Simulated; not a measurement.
# Ga2S3 (Cc): As_S-Pd_Ga, q = −2, part 2 of 2

Wanted: the geometry of As_S-Pd_Ga at charge −2 in Ga2S3 (Cc), and the states that it brings. We take a cell of 40 host atoms with 1 S and 1 Ga taken out and 1 As and 1 Pd put in.

Plane-wave PAW DFT, LDA; relaxation and single points of a defect supercell at fixed charge in a uniform background.

So far: Set-up; Relaxation, LDA.

**2. Relaxation, LDA (continued)**

Level of this step: plane-wave PAW DFT, LDA; relaxation of all atoms of a defect supercell at fixed charge in a uniform background.

Relaxation path:

| step | energy less that of the first step (eV) | largest force component (eV/Å) |
| --- | --- | --- |
| 1 | 0.0000 | 1.9898 |
| 2 | -1.4657 | 0.7729 |
| 3 | -1.6676 | 0.6125 |
| 4 | -1.9572 | 0.4969 |
| 5 | -2.0807 | 0.2713 |
| 6 | -2.1631 | 0.2437 |
| 7 | -2.1930 | 0.1879 |
| 8 | -2.2154 | 0.1327 |
| 9 | -2.2266 | 0.0854 |
| 10 | -2.2379 | 0.0708 |
| 11 | -2.2571 | 0.2116 |
| 12 | -2.2669 | 0.1825 |
| 13 | -2.2759 | 0.1418 |
| 14 | -2.2803 | 0.1229 |
| 15 | -2.2840 | 0.0844 |
| 16 | -2.2877 | 0.0868 |
| 17 | -2.2893 | 0.0754 |
| 18 | -2.2901 | 0.0288 |
| 19 | -2.2902 | 0.0254 |
| 20 | -2.2906 | 0.0164 |

The atoms that moved most (Å, from the sites as typed, ahead of the random displacement, the mean shift of all atoms taken out):

```csv
atom,dx,dy,dz,length
Ga7,0.051,0.713,-0.186,0.739
As36,0.411,-0.522,-0.163,0.684
S38,-0.375,0.135,0.397,0.563
S39,0.214,0.088,-0.367,0.434
Pd16,-0.200,-0.350,0.002,0.403
Ga2,-0.157,0.257,0.004,0.302
Ga10,-0.100,0.168,0.145,0.244
S32,0.061,0.007,0.208,0.216
```

The relaxed structure:

```xyz
40
Lattice="-3.5567 6.2935 5.9533 7.3733 0.0000 5.9176 10.9300 6.2935 -0.0358" Properties=species:S:1:pos:R:3 pbc="T T T"
Ga    1.8646    3.5596    2.2258
Ga    7.2003    6.9917    2.2203
Ga    3.8666    6.7587    8.1688
Ga    9.2983    9.9003    8.0410
Ga   11.0875    2.6355    5.1674
Ga   16.5687    5.7731    5.2578
Ga    5.6300    6.5875    5.0063
Ga   10.9938    9.1062    5.1542
Ga    3.7371    0.6161    2.1829
Ga    9.0234    3.9306    2.3072
Ga    5.4930    3.7349    7.9924
Ga   10.9973    6.9205    8.0143
Ga    7.2439    2.4799    5.2536
Ga   12.8955    5.6556    5.1454
Ga    1.9469    5.6713    5.1272
Pd    7.1456    8.4958    5.1404
S    -0.0601    2.5451    2.9002
S     5.3678    5.7367    2.8734
S     1.9625    5.6988    8.8960
S     7.3296    8.9951    8.8599
S     9.1693    3.6230    5.8661
S    14.6463    6.9023    5.8389
S     3.5718    7.0462    5.8977
S     9.0518    9.9429    5.8319
S     7.2325    2.6200    2.9518
S    12.7968    5.7872    2.8645
S     9.1183    5.7920    8.7399
S    14.5126    9.1312    8.7763
S     5.3513    3.4751    5.7913
S    11.0269    6.8619    5.7388
S     0.0183    6.7138    5.8388
S     5.5036    9.9650    6.0344
S     7.5142    0.4137    5.9526
S    12.7881    3.6767    6.0727
S     1.9565    3.6544    5.9455
As    7.7941    6.3072    5.8288
S     3.6778    2.6343    3.0393
S     8.7865    5.9134    3.4129
S     5.8188    5.8670    8.6021
S    10.9906    8.8734    9.0096
```

The largest force component ends at 0.0164 eV/Å, within the tolerance of 0.02 eV/Å. The energy fell by 2.29 eV, counted from the randomly displaced start.

The atoms nearest to the centre after the run:

```
atom  distance (Å)
Pd16         0.807
As36         1.624
 Ga7         2.192
 S24         2.725
 S32         2.838
 S28         3.014
 S38         3.244
 Ga2         3.466
 S20         3.479
```

**3. Single point on the relaxed structure**

Defect states can disperse in a cell of this size, so the energy is taken again at a 2×2×2 shifted mesh, on the relaxed structure. This run also reports how far each state near the gap is spread.

The sampling is now a 2×2×2 shifted mesh.

File qm2.point/input.yaml:

```yaml
crystal:
  checkpoint: "../qm2.relax_smeared.run"
  host: checkpoint
total_charge: -2
basis:
  ecutwfc: 420
  xc_grid: 2
hamiltonian:
  xc: lda
kpoints:
  mp_grid: { grid: [2, 2, 2], shift: [0.5, 0.5, 0.5] }
scf:
  occupations: { method: fermi_dirac, width: 0.01 }
  max_iter: 60
output:
  forces: true
  eigenvalues: true
  charged_corrections:
    epsilon: [[6.45, 0.0, -0.06], [0.0, 6.55, 0.0], [-0.06, 0.0, 6.7]]
    static_epsilon: [[9.5, 0.0, -1.74], [0.0, 9.36, 0.0], [-1.74, 0.0, 12.67]]
    defect_position: [0.605688, 0.336984, 0.640675]
  eigenstates: { localisation: true }
  populations: true
  band_densities: [{ bands: [v1, v1] }, { bands: [c1, c1] }]
  write_density: true
  write_potential: true
  volumetric_format: npy
checkpoint:
  write: "../qm2.point.run"
  compress: false
  write_wavefunctions: false
  write_every: 100000
```

Run with:

```sh
$ dft run input.yaml --threads 4 --pin off --max-ram 6594MiB --backend cpu --events-out ev --progress --plain --runs-dir out
```

Numbers of over 12 decimals in the logs are rounded to 6 here.

The log of the run:

```text
[...]
crystal.checkpoint: the structure is that of <dir>, a `relax` run, at its step 20: its result, under lda at a charge of -2 e; 40 atoms read, 0 with a starting moment; no density is read with it (checkpoint.read); crystal.structure_sha256 for this input is
[...]
Crystal: 40 atoms, lattice volume = 817.433 Å³
Basis set: ecut = 420 eV, 15993 PW (Γ), exchange–correlation on 128×128×180 points (8 copies of the dense FFT grid, shifted against one another)
Bands: 224, of which v1, the nominal top of the filled ones, is band 184 counted from 1 (183 counted from 0)
Symmetry: 1 space group operations
[...]
k-points: 4 of 8 (time reversal used)
[...]
SCF iter   1: F=—  HF=-87232.716529 eV  |F-HF|=—  |Δ(HF+E_count)|=         —  Δρ=2.35e-2  dr2=3.58e0  ethr=1.77e-3  ⟨swp⟩=6.0  Hψ=3407  notcnv=0  defer=8
[...]
SCF iter  11: F=-87231.544206 eV  HF=-87231.544207 eV  |F-HF|=4.84e-8  |Δ(HF+E_count)|=   3.66e-8  Δρ=2.04e-6  dr2=4.65e-8  ethr=2.72e-11  ⟨swp⟩=14.8  Hψ=6977  notcnv=0
SCF 1 converged in 11 iterations: F = -87231.544206 eV  dr2 = 4.65e-8
[...]
SCF converged after 11 iterations
Free energy (F): -87231.544206 eV
[...]
Internal energy: -87231.544206 eV  (E = F + TS)
E sigma→0 (E₀):  -87231.544206 eV
Fermi energy:    7.632657 eV
[...]
--- Forces (eV/Å), atoms counted from 1 ---
  atom   1  Ga    -0.01673246    -0.02618791     0.02059352
  atom   2  Ga    -0.00983639     0.04039668     0.00874759
  [... 1 atom left out ...]
  atom   4  Ga     0.03675192    -0.00050700     0.01298068
  [... 2 atoms left out ...]
  atom   7  Ga     0.02046790    -0.09051454     0.07416260
  [... 8 atoms left out ...]
  atom  16  Pd     0.00845230    -0.04926740     0.29073380
  [... 3 atoms left out ...]
  atom  20  S      0.00395948    -0.11376555    -0.00005974
  [... 3 atoms left out ...]
  atom  24  S      0.10990871     0.14174333     0.02535665
  [... 3 atoms left out ...]
  atom  28  S     -0.05322410     0.05006653    -0.17905422
  [... 3 atoms left out ...]
  atom  32  S     -0.24245356     0.14172452    -0.10402527
  [... 3 atoms left out ...]
  atom  36  As     0.06727458     0.08054872    -0.08944694
  [... 1 atom left out ...]
  atom  38  S      0.14822560    -0.13788668    -0.02780202
  [... 2 atoms left out ...]
  max |Σ_I F_I| component: 7.13e-5 eV/Å
[...]
F Makov-Payne    = n/a  (the rows are of the electrons' constant alone; dft place-levels tells what screens the charge)
[...]
--- Band table (eV) ---
[...]
[... further k-points left out ...]
--- Löwdin populations: 40 sites ---
  site symbol       q [e]
     0     Ga     12.7797
     1     Ga     12.7951
  [... 1 atom left out ...]
     3     Ga     12.7922
  [... 2 atoms left out ...]
     6     Ga     13.0825
  [... 8 atoms left out ...]
    15     Pd     17.2470
  [... 3 atoms left out ...]
    19      S      6.1018
  [... 3 atoms left out ...]
    23      S      6.2676
  [... 3 atoms left out ...]
    27      S      6.2462
  [... 3 atoms left out ...]
    31      S      6.2392
  [... 3 atoms left out ...]
    35     As     15.1588
  [... 1 atom left out ...]
    37      S      6.1372
  [... 2 atoms left out ...]
  spilling = 0.005174 (of n_electrons = 368.000000)
--- Band densities, each state counted as filled ---
  window                                       electrons  max residual (eV)  cut levels
  bands: [v1, v1]                               2.000000             3.4e-9           0
  bands: [c1, c1]                               2.000000             1.7e-4           0
```

Wall time 49 s (4 threads of Arm Neoverse V2, shared host); peak memory 3.4 GiB.

Reading the cycles: dr2 is the Hartree energy of the density residual (eV), the measure of convergence; HF is the Harris–Foulkes estimate of the energy, which meets the free energy F at convergence.

Under LDA at a 2×2×2 shifted mesh the largest force component on this structure is 0.29 eV/Å, so it isn't at rest in these settings.

From eigenstates.tsv, first k-point; energies on the run's zero. The participation number counts the atoms that a state is spread over, of 40; bands count from 0.

| spin | band | energy (eV) | occupation | participation | largest share on | share |
| --- | --- | --- | --- | --- | --- | --- |
| both | 178 | 5.739 | 2.00 | 9.2 | S33 | 0.23 |
| both | 179 | 5.941 | 2.00 | 11.4 | S34 | 0.17 |
| both | 180 | 6.030 | 2.00 | 10.4 | Pd16 | 0.26 |
| both | 181 | 6.263 | 2.00 | 5.8 | Pd16 | 0.37 |
| both | 182 | 6.691 | 2.00 | 7.4 | Pd16 | 0.31 |
| both | 183 | 7.097 | 2.00 | 6.7 | As36 | 0.32 |
| both | 184 | 8.133 | 0.00 | 7.1 | As36 | 0.32 |
| both | 185 | 8.665 | 0.00 | 26.1 | Ga9 | 0.09 |
| both | 186 | 8.711 | 0.00 | 27.7 | Ga7 | 0.07 |
| both | 187 | 8.882 | 0.00 | 24.5 | Ga3 | 0.09 |
| both | 188 | 8.953 | 0.00 | 31.5 | Ga13 | 0.06 |

Under LDA at the first k-point of a 2×2×2 shifted mesh, the highest filled state is spread over 7 of 40 atoms, and the lowest empty one, 1.04 eV above it, is spread over 7 of 40 atoms.

Löwdin populations of the atoms near the centre, and their excess over far atoms of the same element, which can also hold differences between inequivalent host sites (the log counts sites from 0):

```
atom  distance from the centre (Å)  electrons  excess
Pd16                          0.81     17.247       -
As36                          1.62     15.159       -
 Ga7                          2.19     13.082   0.285
 S24                          2.72      6.268   0.121
 S32                          2.84      6.239   0.092
 S28                          3.01      6.246   0.099
 S38                          3.24      6.137  -0.010
 Ga2                          3.47     12.795  -0.002
```

Smooth density of the highest filled band in the bc plane at fractional x = 0.606, through the centre, with atoms of Ga and Pd and S within 0.45 Å of it.

Ten steps, logarithmic in the rise over the least value, from '_' (0.00 Å⁻³) to '@' (0.28 Å⁻³), each cell a mean:
```
______________________________________::--====--..____
..______________________________________::--====....::
--::..____....::..________________________..----..::==
==--..______..------::..______________________....::==
::::__..--::....::----::..__________________________..
______--**##==..____......____________________________
__..::--**######==__..________________________________
....::--++****@@@@--::----....________________________
__..::==++++++++**----++++==--::..____________________
__..::--==++++++======******++==::..__________________
____..::--============++******++==::..________________
________..------::::::::--==++++==--::..______________
____________......__________..::::::....______________
__________________..........__________________________
________________..............________________________
____________________......____________________________
______________________________________________________
______________________________________________________
______________________________________________________
______________________________________________________
______________________________________________________
__________________......____________......____________
____________________........________..::::::..________
______________________........______..::----::..______
```
Columns run along b (9.5 Å), rows up along c (12.6 Å). Atoms in or near the plane, at fractional coordinates: Ga at (0.21, 0.25), Pd at (0.23, 0.71), S at (0.92, 0.89).

Smooth density of the lowest empty band in the bc plane at fractional x = 0.606, through the centre, with atoms of Ga and Pd and S within 0.45 Å of it.

Ten even steps from '0' (0.00 Å⁻³) to '9' (0.14 Å⁻³), each cell a mean:
```
000000000000000000000000000
000000000000000000000000000
000000000000000000000000000
000000000000000000000000000
000110000000000000000000000
000372000000000000000000000
000034961000000000000000000
000000482000000000000000000
000000000000000000000000000
000000000000000000000000000
000000000000122110000000000
000000000001245421000000000
000000000001124442100000000
000000000000012222100000000
000000000000000011000000000
000000000000000000000000000
000110000000000000000000000
000000000000000000000000000
000000000000000000000000000
000000000000000000000000000
000000000000000000000000000
000000000000000000000000000
000000000000000000000000000
000000000000000000000000000
```
Columns run along b (9.5 Å), rows up along c (12.6 Å). Atoms in or near the plane, at fractional coordinates: Ga at (0.21, 0.25), Pd at (0.23, 0.71), S at (0.92, 0.89).

Electrostatic potential energy in the bc plane at fractional x = 0.606, through the centre, with atoms of Ga and Pd and S within 0.45 Å of it. With pseudopotentials it is smooth inside the atoms' cores, unlike the true potential.

Ten even steps from '0' (-24 eV) to '9' (12 eV), each cell a mean:
```
999998765578877899999754689
999998775456899999999830026
699998766656789999999971000
378999876778889999999997410
677656888888999999999999976
987300258999999999999999999
999600003899999999988788999
999961000489999999887767899
999987410279999999987656789
999876777778999999998755789
999874335888889999999877788
999985222478888899999988888
999998532247898899999877789
899998865457899999999863247
788888888778899999999984002
477667888899999999999998521
676423578999999999877899986
887521236899999999854579999
999852113789999999875347999
999986433589999999987657899
999999876667899999987667899
999999998643479999998766789
999998888851027999999877789
999998877886214899999888889
```
Columns run along b (9.5 Å; values clipped at the 3rd and 97th percentile), rows up along c (12.6 Å). Atoms in or near the plane, at fractional coordinates: Ga at (0.21, 0.25), Pd at (0.23, 0.71), S at (0.92, 0.89).

From the caveats of place-levels on the LDA run of this state at a 2×2×2 shifted mesh, each cut to its opening words:

- charge −2: how wide its charge is, is not read beside other atoms or cores, and a band state would take no correction
- charge −2: its alignment with the host at atomic sites is doubtful: the mean over the far sites moves by +0.0517 eV from their farther parts to their nearer, more than [...]
- charge −2: the host's ions (past the first shell or, of a walk that freed a part, those that it held) aren't shown at rest: they stand up to 0.550 Å off their sites, 1.08 [...]
- charge −2: the far atoms show a dipole or second moment of the defect's charge, for which the correction takes or leaves out 0.095 eV: further moments aren't read, and [...]
- charge −2: its sublattices stand up to 0.1106 Å off the host's, which by the two runs' forces adds about +0.02 eV to its energy against the host's, and moves the band [...]

**4. Outcome**

* charge: −2
* total moment: none, the run has no spin polarisation
* energy gained in the first finished relaxation of this state as set up: 2.29 eV, from the randomly displaced start
* largest displacement from the ideal sites: 0.74 Å
* atoms nearest to the centre: Pd 0.81, As 1.62, Ga 2.19, S 2.72, S 2.84, S 3.01 Å
* correction by place-levels, image charge and alignment (LDA): 0.16 eV
* highest filled state at the first k-point: spread over 7 of 40 atoms
* lowest empty state at the first k-point: 1.04 eV above it, spread over 7 of 40 atoms

At charge −2 the cell relaxes by 2.29 eV from its start (a figure that depends in part on that start) in its first finished relaxation; after the last one (LDA) atoms stand up to 0.74 Å from the ideal sites; at the first k-point the highest filled state is spread over 7 of 40 atoms and the lowest empty one lies 1.04 eV above it. place-levels (LDA) holds charge −2 at 0 μB, and puts (−1/−2) at 1.57 eV above the valence top, with a gap of 1.82 eV. The energy fell by 2.291 eV from the randomly displaced start; against the sites as typed, Ga7 ends farthest off, by 0.74 Å, once the mean shift is taken out. Fixed occupations did not converge here, and a width of 0.01 eV did. Keep in mind: LDA makes the gap too small and tends to spread out bound carriers; spin–orbit coupling, which can matter with heavy atoms, is left out; force components of up to 0.29 eV/Å remain in a run at the final settings.

[Logs are printed without paths, hosts, clocks, repeated set-up lines and the standing remarks that a program may print on its own settings, such as how far it seeks lower states.]

[Hosts, paths, dates, database ids (printed as entryN), source tags and the programs' standing remarks are cut or masked in the printed files.]

[A defect's name tells the site on which it was built; relaxed atoms can leave that site.]

[For some hosts the program warned that the k-mesh of the response run may be too coarse for force constants and the static dielectric constant; such warnings are not shown here.]
